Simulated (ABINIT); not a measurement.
Two runs on BN (R3m).

It takes space group R3m (No. 160, trigonal). Conventional cell: a = 2.502 Å, b = 2.502 Å, c = 10.119 Å, α = 90.00°, β = 90.00°, γ = 120.00°. Nearest to B lie 3 N at 1.44 Å. Nearest to N lie 3 B at 1.44 Å. Farther neighbours and most contacts between anions are not listed.

```xyz
2
Lattice="1.2511 0.7223 3.3729 -1.2511 0.7223 3.3729 0.0000 -1.4447 3.3729" Properties=species:S:1:pos:R:3 pbc="T T T"
B     0.0000    0.0000   10.1155
N     0.0000    0.0000    3.3672
```

The cell and positions are those that the Materials Project relaxed with its own functionals (PBE, PBE+U or r2SCAN), kept fixed. This is not the form that BN usually takes at ambient conditions.

The first (ABINIT, G0W0 on LDA, norm-conserving files, 8×8×8 mesh, 62 bands, screening to 149.7 eV, Godby-Needs plasmon pole) moved the gap on the mesh from 4.14 eV to 5.79 eV.

Question: What gap does the second give (ABINIT, G0W0 on LDA, norm-conserving files, 8×8×8 mesh, 96 bands, screening to 203.5 eV, Godby-Needs plasmon pole)?

5.84 eV, that is +0.05 eV from the first. More bands and a higher cutoff deepen the correlation part, unequally for the two edges.

A denser mesh or path gives a starting gap of 4.08 eV: the GW mesh misses a band edge, so its gaps are not the fundamental one.

Wall times in the study that this comes from, which may hold more runs than are used here (ABINIT, LDA, BN, 2 atoms, cutoff 36 Ha), all on 4 MPI ranks of Arm Neoverse V2, shared host:

| run | k-mesh | bands | screening cutoff | frequencies | wall time |
| --- | --- | --- | --- | --- | --- |
| SCF | 10×10×10 | – | – | – | 15 s |
| states at fixed density | 8×8×8 | 476 | – | – | 45 s |
| screening | 8×8×8 | 62 | 5.5 Ha | plasmon pole | 5.2 min |
| G0W0 self-energy | 8×8×8 | 62 | 5.5 Ha | plasmon pole | 35 s |
| screening | 8×8×8 | 96 | 7.5 Ha | plasmon pole | 8.7 min |
| G0W0 self-energy | 8×8×8 | 96 | 7.5 Ha | plasmon pole | 65 s |

Each time is that of one step. Some steps read the files of earlier runs, which need not all be listed here.

[Paths, hosts, dates, memory and timing lines, banners, echoed tables and standing remarks are left out of the program output.]

[Logs are printed without paths, hosts, clocks, repeated set-up lines and the standing remarks that a program may print on its own settings, such as how far it seeks lower states.]

[Runs of the session that timed out or met a known fault of the program may be left out.]

[Hosts, paths, dates, database ids (printed as entryN), source tags and the programs' standing remarks are cut or masked in the printed files.]

[G0W0 gaps are taken among the corrected bands and points alone; a level outside them can change the order at an edge.]

[Where the unnamed code stands beside ABINIT at settings called matched, ABINIT's density can come from a denser mesh and the files from another edition; pairs whose starting gaps differed by over 0.03 eV were left out, so agreement reads better than it is.]
